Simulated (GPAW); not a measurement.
# CaMnSn: what the settings do to the optical spectrum, part 2 of 2

Settings are changed, step by step, from a base run on CaMnSn.

GPAW 26.7.0; DFT, PBE, plane-wave PAW (GPAW data sets), scalar-relativistic, RPA, optical limit.

So far. Step 2 (Ground state): There are states at the Fermi level within the smearing, so the occupations stay smeared and the carriers get a Drude term.

**7. Carrier damping, 0.01 eV (continued)**

The runs together. Im ε against photon energy; read off at these points:

| photon energy (eV) | base run | carrier damping, 0.01 eV |
| --- | --- | --- |
| 0.50 | 45.8 | 38.5 |
| 0.75 | 32.5 | 30.3 |
| 1.00 | 20.8 | 19.9 |
| 1.25 | 15.8 | 15.4 |
| 1.50 | 13.4 | 13.1 |
| 1.75 | 11.9 | 11.7 |
| 2.00 | 11.1 | 11.0 |
| 2.25 | 9.49 | 9.41 |
| 2.50 | 8.01 | 7.96 |
| 2.75 | 7.36 | 7.32 |
| 3.00 | 7.18 | 7.15 |
| 3.25 | 7.15 | 7.12 |
| 3.50 | 7.07 | 7.04 |
| 3.75 | 6.38 | 6.36 |
| 4.00 | 6.68 | 6.66 |
| 4.25 | 6.25 | 6.23 |
| 4.50 | 6.59 | 6.58 |
| 4.75 | 6.08 | 6.07 |
| 5.00 | 5.36 | 5.35 |
| 5.25 | 4.58 | 4.57 |
| 5.50 | 4.22 | 4.21 |
| 5.75 | 4.13 | 4.12 |
| 6.00 | 3.90 | 3.89 |
| 6.25 | 3.76 | 3.75 |
| 6.50 | 3.68 | 3.68 |
| 6.75 | 3.46 | 3.45 |
| 7.00 | 3.59 | 3.58 |
| 7.25 | 3.37 | 3.37 |
| 7.50 | 2.92 | 2.92 |
| 7.75 | 2.61 | 2.61 |
| 8.00 | 2.23 | 2.23 |
| 8.25 | 2.05 | 2.05 |
| 8.50 | 2.15 | 2.15 |
| 8.75 | 2.04 | 2.04 |
| 9.00 | 1.85 | 1.85 |
| 9.25 | 1.57 | 1.56 |
| 9.50 | 1.39 | 1.39 |
| 9.75 | 1.31 | 1.31 |
| 10.00 | 1.16 | 1.16 |

**8. Coarser mesh, 6×6×4**

The spectrum is a sum over the zone, so the mesh is the first thing to converge.

This step: DFT, PBE, plane-wave PAW (GPAW data sets), scalar-relativistic, bands at fixed density (GPAW 26.7.0).

Input file nscf.py:

```python
from ase.dft.bandgap import bandgap
from gpaw import GPAW, FermiDirac

calc = GPAW('gs.gpw').fixed_density(kpts={'size': (6, 6, 4), 'gamma': True}, nbands=67, convergence={'bands': 61},
                                    occupations=FermiDirac(0.05), txt='nscf.txt')
print('gap (eV)', bandgap(calc, output=None)[0])
print('direct gap (eV)', bandgap(calc, direct=True, output=None)[0])
calc.write('full.gpw', mode='all')
```

Launch:

```console
> OMP_NUM_THREADS=1 python nscf.py
```

Numbers of over 12 decimals in the logs are rounded to 6 here.

What it wrote:

```text
Diagonalizing LCAO Hamiltonian
Converting LCAO to pw mode
convergence criteria:
- Maximum integral of absolute [eigenst]ate change: 4e-08 eV^2 / valence electron
maximum number of iterations: 150

SCF iterations
|iter     |      energy | eigst |  dens |  magmom |
|iter:   1||             | +2.07 |       |  +6.2930|
|iter:   2||             | +1.39 |       |  +6.2930|
|iter:   3||             | +0.43 |       |  +6.2930|
[...]
|iter:  12||             | -6.61 |       |  +6.2930|
|iter:  13||             | -7.23 |       |  +6.2930|
|iter:  14||             | -7.81c|       |  +6.2930|
SCF steps: 14
  __  _  _
 | _ |_)|_||  |
 |__||  | ||/\| - 26.7.0

Versions:
  Python: 3.12.14
  ASE:    3.29.0
  Numpy:  2.5.5
  Scipy:  1.18.1
  Libxc:  7.0.0

Input parameters:
  mode=PW(ecut=400.0),
  convergence={'bands': 61},
  gpts=array([21, 21, 35]),
  kpts=MonkhorstPack(size=(6, 6, 4), gamma=True),
  maxiter=150,
  nbands=67,
  occupations=Occupations(name='fermi-dirac', width=0.05, fixmagmom=False),
  parallel={},
  xc=XC(name='PBE')

--- standard output ---
gap (eV) 0.0
direct gap (eV) 0.0
```

Run time: 4 min. Hardware: 1 thread of Arm Neoverse V2, shared host; peak memory 0.4 GiB.

**9. Dielectric function on the coarser mesh, 6×6×4**

A change of the response mesh tests the sum over the zone.

This step: DFT, PBE, plane-wave PAW (GPAW data sets), scalar-relativistic, RPA, optical limit (GPAW 26.7.0).

Input file df.py:

```python
from gpaw.response.df import DielectricFunction

df = DielectricFunction('full.gpw', frequencies={'type': 'nonlinear', 'domega0': 0.03, 'omega2': 8},
                        ecut=80,
                        eta=0.15,
                        nbands=61,
                        rate=0.05,
                        txt='df.txt')
for direction in ['x']:
    df.get_dielectric_function(xc='RPA', direction=direction, filename=f'df_{direction}.csv')
```

Launch:

```console
> OMP_NUM_THREADS=1 python df.py
```

What it wrote:

```text
Using integrator: PointIntegrator
NonLinearFrequencyDescriptor(from 0.000 to 90.926 eV, 532 points)
Nonperiodic BCs:  [False False False]
Using integrator: PointIntegrator
NonLinearFrequencyDescriptor(from 0.000 to 90.926 eV, 532 points)
Nonperiodic BCs:  [False False False]
Using integrator: PointIntegrator

Calculating chi0 body with:
    Ground state adapter containing:
    Number of spins: 2
    Number of kpoints: 144
    Number of irreducible kpoints: 30
    Number of completely occupied states: 31
    Number of partially occupied states: 44

[...]
Integral kind: spectral function wings

Calculating drude chi0 with:
    Number of frequency points:532
    Plasma frequency decay rate: 0.05 eV

    Ground state adapter containing:
    Number of spins: 2
    Number of kpoints: 144
    Number of irreducible kpoints: 30
    Number of completely occupied states: 31
    Number of partially occupied states: 44

Symmetries of q_c:
    Direct symmetries (Uq -> q): 8
    Indirect symmetries (TUq -> q): 8
In total 16 allowed symmetries.

30 groups of equivalent kpoints. 79.166667% reduction.

Integral kind: intraband
Plasma frequency:
[[3.38+0.j 0.  +0.j 0.  +0.j]
 [0.  +0.j 3.38+0.j 0.  +0.j]
 [0.  +0.j 0.  +0.j 1.56-0.j]]
```

The job ended after 77 s (1 thread; peak memory 1.8 GiB).

The sum runs over mesh points 0.23 Å⁻¹ apart with no interpolation, so peaks are partly noise of the mesh, and the Drude plasma energy, a sum over the Fermi surface, isn't converged.

The runs together. Table of Im ε by photon energy; read off at these points:

| photon energy (eV) | base run | dielectric function on the coarser mesh, 6×6×4 |
| --- | --- | --- |
| 0.50 | 45.8 | 45.5 |
| 0.75 | 32.5 | 38.8 |
| 1.00 | 20.8 | 20.0 |
| 1.25 | 15.8 | 15.2 |
| 1.50 | 13.4 | 13.7 |
| 1.75 | 11.9 | 12.8 |
| 2.00 | 11.1 | 10.4 |
| 2.25 | 9.49 | 8.81 |
| 2.50 | 8.01 | 8.33 |
| 2.75 | 7.36 | 7.16 |
| 3.00 | 7.18 | 6.89 |
| 3.25 | 7.15 | 7.49 |
| 3.50 | 7.07 | 7.37 |
| 3.75 | 6.38 | 6.67 |
| 4.00 | 6.68 | 6.48 |
| 4.25 | 6.25 | 6.32 |
| 4.50 | 6.59 | 6.56 |
| 4.75 | 6.08 | 6.36 |
| 5.00 | 5.36 | 5.27 |
| 5.25 | 4.58 | 4.51 |
| 5.50 | 4.22 | 3.92 |
| 5.75 | 4.13 | 3.99 |
| 6.00 | 3.90 | 4.29 |
| 6.25 | 3.76 | 3.90 |
| 6.50 | 3.68 | 3.56 |
| 6.75 | 3.46 | 3.48 |
| 7.00 | 3.59 | 3.23 |
| 7.25 | 3.37 | 3.39 |
| 7.50 | 2.92 | 2.96 |
| 7.75 | 2.61 | 2.64 |
| 8.00 | 2.23 | 2.38 |
| 8.25 | 2.05 | 2.17 |
| 8.50 | 2.15 | 2.03 |
| 8.75 | 2.04 | 2.06 |
| 9.00 | 1.85 | 1.92 |
| 9.25 | 1.57 | 1.55 |
| 9.50 | 1.39 | 1.43 |
| 9.75 | 1.31 | 1.31 |
| 10.00 | 1.16 | 1.19 |

**10. Summary of results**

The carriers' damping of 0.05 eV is typed, not computed; it shapes the response at the lowest energies. Spin-orbit coupling is left out although heavy atoms are present. The magnetic state comes from one start and need not be the lowest. The curves end at 10 eV, about where the summed bands run out. In this version of GPAW the matrix elements of the optical limit are incomplete, which can lower ε − 1 by up to a tenth where first-row anions or d states rule, and shift it by more in d metals. GPAW's carrier term has the form −ωp²/(ω + i·rate)², which damps like twice the rate and fails at low energy, so the curves leave the lowest energies out. In the base run the sum runs over mesh points 0.18 Å⁻¹ apart with no interpolation, so peaks are partly noise of the mesh, and the Drude plasma energy, a sum over the Fermi surface, isn't converged.

[Machine, clock and banner lines and Python warnings are left out of the logs.]

[Logs are printed without paths, hosts, clocks, repeated set-up lines and the standing remarks that a program may print on its own settings, such as how far it seeks lower states.]

[Hosts, paths, dates, database ids (printed as entryN), source tags and the programs' standing remarks are cut or masked in the printed files.]
